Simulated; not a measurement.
# Charge state −1 of Nb_Ga in GaN (F-43m), part 2 of 2

Wanted: the geometry of Nb_Ga at charge −1 in GaN (F-43m), and the states that it brings. We take a cell of 54 host atoms with 1 Ga taken out and 1 Nb put in.

Plane-wave PAW DFT, r2SCAN; relaxation and single points of a defect supercell at fixed charge in a uniform background.

So far: Starting point; Relaxation, r2SCAN.

### 3. Single point

Level of this step: plane-wave PAW DFT, r2SCAN; single point of a charged defect supercell on the structure relaxed with r2SCAN; PAW set soft_1.

This run also reports how far each state near the gap is spread, and the spin density at the nuclei.

qm1_M1.point/input.yaml

```yaml
crystal:
  checkpoint: "../qm1_M1.relax.run"
  host: checkpoint
total_charge: -1
basis:
  ecutwfc: 500
  xc_grid: 2
hamiltonian:
  xc: r2scan
  pseudopotentials: { kind: paw, paw: { folder: soft_1 } }
kpoints:
  mp_grid: { grid: [2, 2, 2], shift: [0.5, 0.5, 0.5] }
magnetization:
  spin_polarized: true
  initial_magnetization: 1
  spin_locking: { lock_magnetization: hard }
scf:
  occupations: { method: fixed }
  max_iter: 80
output:
  forces: true
  eigenvalues: true
  charged_corrections:
    epsilon: 6.0
    static_epsilon: 10.56
    defect_position: [0.333333, 0.666667, 0.666667]
  eigenstates: { localisation: true }
  populations: true
  efg: {}
  band_densities: [{ bands: [v1, v1] }, { bands: [c1, c1] }]
  write_density: true
  write_potential: true
  volumetric_format: npy
checkpoint:
  read: "../qm1_M1.relax.run"
  write: "../qm1_M1.point.run"
  compress: false
  write_wavefunctions: false
  write_every: 100000
```

The run is started by

```bash
dft run input.yaml --threads 4 --pin off --max-ram 15073MiB --backend cpu --events-out ev --progress --plain --runs-dir out
```

Numbers of over 12 decimals in the logs are rounded to 6 here.

What it wrote:

```text
[...]
crystal.checkpoint: the structure is that of <dir>, a `relax` run, at its step 8: its result, under r2scan at a charge of -1 e; 54 atoms read, 1 with a starting moment; crystal.structure_sha256 for this input is
Nb: output.efg is read without spin–orbit coupling, which moves field gradients at and beside such atoms by some per cent and up to a factor of two; PAW files take it under magnetization.noncollinear and magnetization.spin_orbit
[...]
Crystal: 54 atoms, lattice volume = 614.353 Å³
Basis set: ecut = 500 eV, 15593 PW (Γ), exchange–correlation on 144×144×144 points (8 copies of the dense FFT grid, shifted against one another)
Bands: 298, of which v1, the nominal top of the filled ones, is band 244 counted from 1 (243 counted from 0)
Symmetry: 1 space group operations
[...]
k-points: 4 of 8 (time reversal used)
[...]
Stability of the state it starts from, as read at its close in the collinear treatment: not read, because the mixer in use, unlike msr1, does not test its closes by its own steps (another_mixer); its run was given moments
Starting moments: Σ|m| = 1 μB on 1 of 54 sites; this step starts from the density that it was given
[...]
SCF iter   1: F=—  HF=-113520.137752 eV  |F-HF|=—  |Δ(HF+E_count)|=         —  Δρ=7.56e-7 (↑7.56e-7 ↓4.89e-7)  dr2=5.81e-9  dr2_τ=8.75e-11  dr2_m=4.14e-10  M=1.000 μB ∫|m|=2.361 μB  β_m=1.20  ethr=3.77e-12  ⟨swp⟩=3.1  Hψ=5881  notcnv=0
[...]
SCF iter   2: F=-113520.137752 eV  HF=-113520.137752 eV  |F-HF|=3.06e-10  |Δ(HF+E_count)|=   1.41e-9  Δρ=6.50e-7 (↑6.50e-7 ↓4.36e-7)  dr2=5.21e-9  dr2_τ=4.72e-11  dr2_m=1.47e-10  M=1.000 μB ∫|m|=2.361 μB  ethr=1.19e-12  ⟨swp⟩=5.9  Hψ=10702  notcnv=0
SCF 1 converged in 2 iterations: F = -113520.137752 eV  dr2 = 5.21e-9
[...]
this state was not tested for a lower state beside it, because the mixer in use, unlike msr1, does not test its closes by its own steps (another_mixer; see scf.mixing.algorithm and scf.lower_state_search)
SCF converged after 2 iterations
Magnetization: 1.0000 μB (244.0000 up, 243.0000 down)
Absolute magnetization: 2.3658 μB (∫|ρ↑−ρ↓|, with the PAW one-centre terms)
[...]
Per-site moments (μB) at R_I (Å): [(-0.00218033, 0.803122), (-0.00684018, 0.803227), (-0.00198636, 0.802931), [... 51 left out ...]
Free energy (F): -113520.137752 eV
[...]
Internal energy: -113520.137752 eV  (E = F + TS)
E sigma→0 (E₀):  -113520.137752 eV
Fermi energy:    13.029664 (↑ 12.683211, ↓ 13.376117) eV
[...]
--- Forces (eV/Å), atoms counted from 1 ---
  atom   1  Ga    -0.00087654     0.00045301     0.00090330
  atom   2  N     -0.00099635     0.00048558    -0.00096837
  [... 10 atoms left out ...]
  atom  13  Ga    -0.00364505     0.00109317     0.00030583
  [... 4 atoms left out ...]
  atom  18  N      0.00116118    -0.00052159     0.00028493
  [... 6 atoms left out ...]
  atom  25  Ga    -0.00036208    -0.00368501     0.00192354
  [... 3 atoms left out ...]
  atom  29  Ga    -0.00195609     0.00311454    -0.00063935
  atom  30  N     -0.00288040     0.00169855    -0.00072683
  [... 3 atoms left out ...]
  atom  34  N     -0.00194737    -0.00186411     0.00053565
  atom  35  Nb     0.00299162    -0.00153117    -0.00095145
  atom  36  N      0.00199820     0.00442391     0.00175909
  [... 10 atoms left out ...]
  atom  47  Ga    -0.00039052    -0.00405734    -0.00155541
  [... 3 atoms left out ...]
  atom  51  Ga     0.00042243    -0.00085115    -0.00241579
  [... 3 atoms left out ...]
  max |Σ_I F_I| component: 6.81e-3 eV/Å
--- PAW observables at the nuclei: V_zz in 10²¹ V/m², potentials from the cell's mean, atoms counted from 1 ---
  [... 24 lines on atoms farther from the defect left out ...]
  atom  13  Ga V_zz =    -1.252200   η = 0.9360   by run symmetry: allowed
            electrostatic potential = -4135.554250 V   contact ρ = 191346.015960 e/Å³   contact ρ_s (e/Å³): all electrons +0.664581, valence +0.657395
  [... 8 lines on atoms farther from the defect left out ...]
  atom  18  N  V_zz =    -3.040861   η = 0.0330   by run symmetry: allowed
[...]
atom  25  Ga V_zz =    -1.258576   η = 0.9004   by run symmetry: allowed
[...]
atom  29  Ga V_zz =    -1.232180   η = 0.9920   by run symmetry: allowed
[...]
atom  30  N  V_zz =    -3.061145   η = 0.0321   by run symmetry: allowed
[...]
atom  34  N  V_zz =    -3.110928   η = 0.0874   by run symmetry: allowed
[...]
atom  35  Nb V_zz =    +0.879367   η = 0.7069   by run symmetry: allowed
[...]
atom  36  N  V_zz =    -3.411109   η = 0.0252   by run symmetry: allowed
[...]
atom  47  Ga V_zz =    -1.260265   η = 0.8172   by run symmetry: allowed
[...]
atom  51  Ga V_zz =    -1.287592   η = 0.8522   by run symmetry: allowed
[...]
--- Charged-cell corrections in eV (Makov–Payne, q = -1.000 e, ε = 6.000 of the electrons, 10.560 with the ions) ---
[...]
E_corr1          = +0.407697  (monopole, q²α_M/2εL)
  F Makov-Payne    = n/a  (the rows are of the electrons' constant alone; dft place-levels tells what screens the charge)
[...]
--- Band table (eV; the first three rows and the last of 8) ---
[...]
[... further k-points left out ...]
--- Löwdin populations: 54 sites ---
  site symbol       q [e]    m [muB]
     0     Ga     12.1857    -0.0143
     1      N      5.8153    -0.0087
  [... 10 atoms left out ...]
    12     Ga     12.2110    -0.0100
  [... 4 atoms left out ...]
    17      N      5.7754    -0.0083
  [... 6 atoms left out ...]
    24     Ga     12.2111    -0.0100
  [... 3 atoms left out ...]
    28     Ga     12.2051    -0.0005
    29      N      5.7750    -0.0084
  [... 3 atoms left out ...]
    33      N      5.7742    -0.0101
    34     Nb     12.1378     1.5504
    35      N      5.7689    -0.0168
  [... 10 atoms left out ...]
    46     Ga     12.2081    -0.0155
  [... 3 atoms left out ...]
    50     Ga     12.2109    -0.0109
  [... 3 atoms left out ...]
  spilling = 0.001828 (of n_electrons = 487.000000)
--- Band densities, each state counted as filled ---
  window                                       electrons  max residual (eV)  cut levels
  bands: [v1, v1]                    1.000000 + 1.000000             1.6e-5           0
  bands: [c1, c1]                    1.000000 + 1.000000             2.1e-5           0
```

It took 1.9 min on 4 threads of Arm Neoverse V2, shared host; peak memory 4.8 GiB; 7 min of CPU time.

From eigenstates.tsv, first k-point; energies on the run's zero. The participation number counts the atoms that a state is spread over, of 54; bands count from 0.

```tsv
spin	band	energy (eV)	occupation	participation	largest share on	share
down	237	8.888	1.00	30.9	N36	0.09
down	238	9.098	1.00	34.8	N54	0.05
down	239	9.098	1.00	34.8	N24	0.05
down	240	9.511	1.00	33.0	N40	0.04
down	241	9.511	1.00	33.1	N2	0.04
down	242	12.467	1.00	52.8	N46	0.02
down	243	13.789	0.00	21.6	Nb35	0.17
down	244	13.894	0.00	15.5	Nb35	0.22
down	245	13.905	0.00	16.2	Nb35	0.21
down	246	14.305	0.00	50.6	N10	0.03
down	247	14.413	0.00	5.7	Nb35	0.40
up	238	9.092	1.00	35.3	N54	0.05
up	239	9.093	1.00	35.3	N32	0.05
up	240	9.514	1.00	32.7	N2	0.04
up	241	9.514	1.00	32.7	N40	0.04
up	242	12.463	1.00	2.5	Nb35	0.63
up	243	12.494	1.00	4.5	Nb35	0.46
up	244	12.517	0.00	21.4	Nb35	0.18
up	245	13.752	0.00	13.6	Nb35	0.23
up	246	13.997	0.00	13.5	Nb35	0.24
up	247	14.000	0.00	13.7	Nb35	0.23
up	248	14.333	0.00	51.6	N10	0.03
```

Valence electrons by atom (Löwdin), nearest atoms first, with the excess over far atoms of the same element, which can also hold differences between inequivalent host sites (the log counts sites from 0):

```tsv
atom	distance from the centre (Å)	electrons	excess
Nb35	0.05	12.138	-
N30	2.06	5.775	-0.042
N18	2.07	5.775	-0.042
N34	2.08	5.774	-0.043
N36	2.10	5.769	-0.049
Ga47	3.18	12.208	0.024
Ga25	3.19	12.211	0.027
Ga29	3.20	12.205	0.021
```

The largest moments in the atoms' spheres: Nb35 0.77, N40 -0.01, N14 -0.01, N26 -0.01, N48 -0.01, N2 -0.01 μB.

Spin density in the ac plane at fractional y = 0.667, through the centre, with atoms of Ga and Nb within 0.45 Å of it.

Ten even steps from '0' (-0.01 e/Å³) to '9' (0.26 e/Å³), each cell a mean:
```
000000000000000000000000000
000000000000000000000000000
000000000000000000000000000
000000000000000000000000000
000001111000000000000000000
000001343220000000000000000
000001477652000000000000000
000001258974100000000000000
000000136874100000000000000
000000012475200000000000000
000000001233200000000000000
000000000011100000000000000
000000000000000000000000000
000000000000000000000000000
000000000000000000000000000
000000000000000000000000000
000000000000000000000000000
000000000000000000000000000
000000000000000000000000000
000000000000000000000000000
000000000000000000000000000
000000000000000000000000000
000000000000000000000000000
000000000000000000000000000
```
Columns run along a (9.5 Å), rows up along c (9.5 Å). Atoms in or near the plane, at fractional coordinates: Ga at (0.00, 0.00), Ga at (0.00, 0.33), Ga at (0.00, 0.67), Ga at (0.33, 0.00), Ga at (0.33, 0.33), Nb at (0.34, 0.67), Ga at (0.67, 0.00), Ga at (0.67, 0.33), Ga at (0.67, 0.67).

Electrostatic potential energy in the ac plane at fractional y = 0.667, through the centre, with atoms of Ga and Nb within 0.45 Å of it. With pseudopotentials it is smooth inside the atoms' cores, unlike the true potential.

Ten even steps from '0' (-14 eV) to '9' (50 eV), each cell a mean:
```
983234326983234326983234326
342234332342234332442234332
222334433222334443222334443
333333333333334444333344444
332333222333233333332233333
232233100023233222232123222
523333000002333247633333257
962333100000233249972333259
983233200000133326984233326
442233320000133332343234332
222334433211233443222334433
333344333333333334333334334
332233333333333333332233333
232123222233233222232123222
523333247523333247523333257
962333259962333259962333259
983233326983234326983233326
442234332443234332443234332
222334433222334443222334433
333334334333344444333334334
332233333332233333332233333
232123222232123222232123222
623333258633333257523333258
962343259972333259962333259
```
Columns run along a (9.5 Å; values clipped at the 3rd and 97th percentile), rows up along c (9.5 Å). Atoms in or near the plane, at fractional coordinates: Ga at (0.00, 0.00), Ga at (0.00, 0.33), Ga at (0.00, 0.67), Ga at (0.33, 0.00), Ga at (0.33, 0.33), Nb at (0.34, 0.67), Ga at (0.67, 0.00), Ga at (0.67, 0.33), Ga at (0.67, 0.67).

Valence density in the ac plane at fractional y = 0.667, through the centre, with atoms of Ga and Nb within 0.45 Å of it. It is the smooth field of the valence electrons, not physical close to the nuclei.

Ten steps, logarithmic in the rise over the least value, from '_' (0 e/Å³) to '@' (36 e/Å³), each cell a mean:
```
%%##--..______::++%%##--..______::**%%##--..______::**
----::..________..----::..________..--==::..________..
........__________........__________........__________
..::::..__________....::....________....::....________
..::::::..............::::::..______..::::::::..______
..::::::::..::----::..::::::....::::....::::::....::::
++::........--==++++--::......::==**++::..::::..::==**
@@**::......::==++++++--........==%%@@**::........++@@
@@##--..____..--++++++==::______::++%%##--..______::**
----::..________::======::________..--==::..________..
........__________..::::..__________........__________
....::....________........__________....::....________
..::::::....______....::::....______..::::::....______
....::::::......::....::::::......::....::::::....::::
++::..::::..::==**++::..::::..::==**++::..::::..::==**
@@**::........++@@@@**::........==@@@@**::........==@@
@@##--..______::**@@##--..______::**@@##--..______::**
--==::..________..====::..________..--==::..________..
........__________........__________........__________
....::....________....::....________....::....________
..::::::....______..::::::....______..::::::::..______
....::::::....::::....::::::....::::....::::::....::::
++::..::::..::==##++::..::::..::==**++::..::::..::==##
@@**::........==@@@@**::........==@@@@**::........++@@
```
Columns run along a (9.5 Å), rows up along c (9.5 Å). Atoms in or near the plane, at fractional coordinates: Ga at (0.00, 0.00), Ga at (0.00, 0.33), Ga at (0.00, 0.67), Ga at (0.33, 0.00), Ga at (0.33, 0.33), Nb at (0.34, 0.67), Ga at (0.67, 0.00), Ga at (0.67, 0.33), Ga at (0.67, 0.67).

From the caveats of place-levels on the r2SCAN run of this state at a 2×2×2 shifted mesh, each cut to its opening words:

- charge −1 (1 μB): its alignment with the host at atomic sites is doubtful: the mean over the far sites moves by +0.0708 eV from their farther parts to their nearer, more than [...]
- charge −1 (1 μB): filled levels lie above empty ones at the fixed electron count
- charge −1 (1 μB): flagged: stability check not made

### 4. Results

- charge: −1
- total moment: 1.00 μB, locked in the input
- energy over the lowest state of this charge, uncorrected: 0.10 eV
- energy gained in the first finished relaxation of this state as set up: 1.68 eV, from the randomly displaced start
- largest displacement from the ideal sites: 0.15 Å
- neighbours of Nb35: N 2.06, N 2.08, N 2.09, N 2.09, Ga 3.17, Ga 3.17, Ga 3.17, Ga 3.19, Ga 3.19, Ga 3.19, Ga 3.20, Ga 3.20, Ga 3.20 Å
- move of Nb35 off its site: 0.04 Å
- states at the filling edge: highest filled above lowest empty
- largest moment in an atom's sphere: 0.77 μB on Nb35

At charge −1 the cell relaxes by 1.68 eV from its start (a figure that depends in part on that start) in its first finished relaxation; after the last one (r2SCAN) atoms stand up to 0.15 Å from the ideal sites. place-levels (r2SCAN) holds charge −1 at 3 μB (lowest) and 1 μB (0.09 eV over the lowest), and puts (0/−1) at 2.17 eV (with band filling) above the valence top, with a gap of 2.17 eV. Another run of this charge, with another spin or start, lies 0.10 eV lower under r2SCAN at a 2×2×2 shifted mesh, a margin that sampling or further relaxation can turn. The energy fell by 1.676 eV from the randomly displaced start; against the sites as typed, N36 ends farthest off, by 0.15 Å, once the mean shift is taken out. Under r2SCAN at a 2×2×2 shifted mesh, the highest filled level lies above the lowest empty one, over k-points or spin channels, which fixed occupations don't describe. Keep in mind: r2SCAN makes the gap too small and tends to spread out bound carriers.

[Logs are printed without paths, hosts, clocks, repeated set-up lines and the standing remarks that a program may print on its own settings, such as how far it seeks lower states.]

[Hosts, paths, dates, database ids (printed as entryN), source tags and the programs' standing remarks are cut or masked in the printed files.]

[A defect's name tells the site on which it was built; relaxed atoms can leave that site.]

[For some hosts the program warned that the k-mesh of the response run may be too coarse for force constants and the static dielectric constant; such warnings are not shown here.]
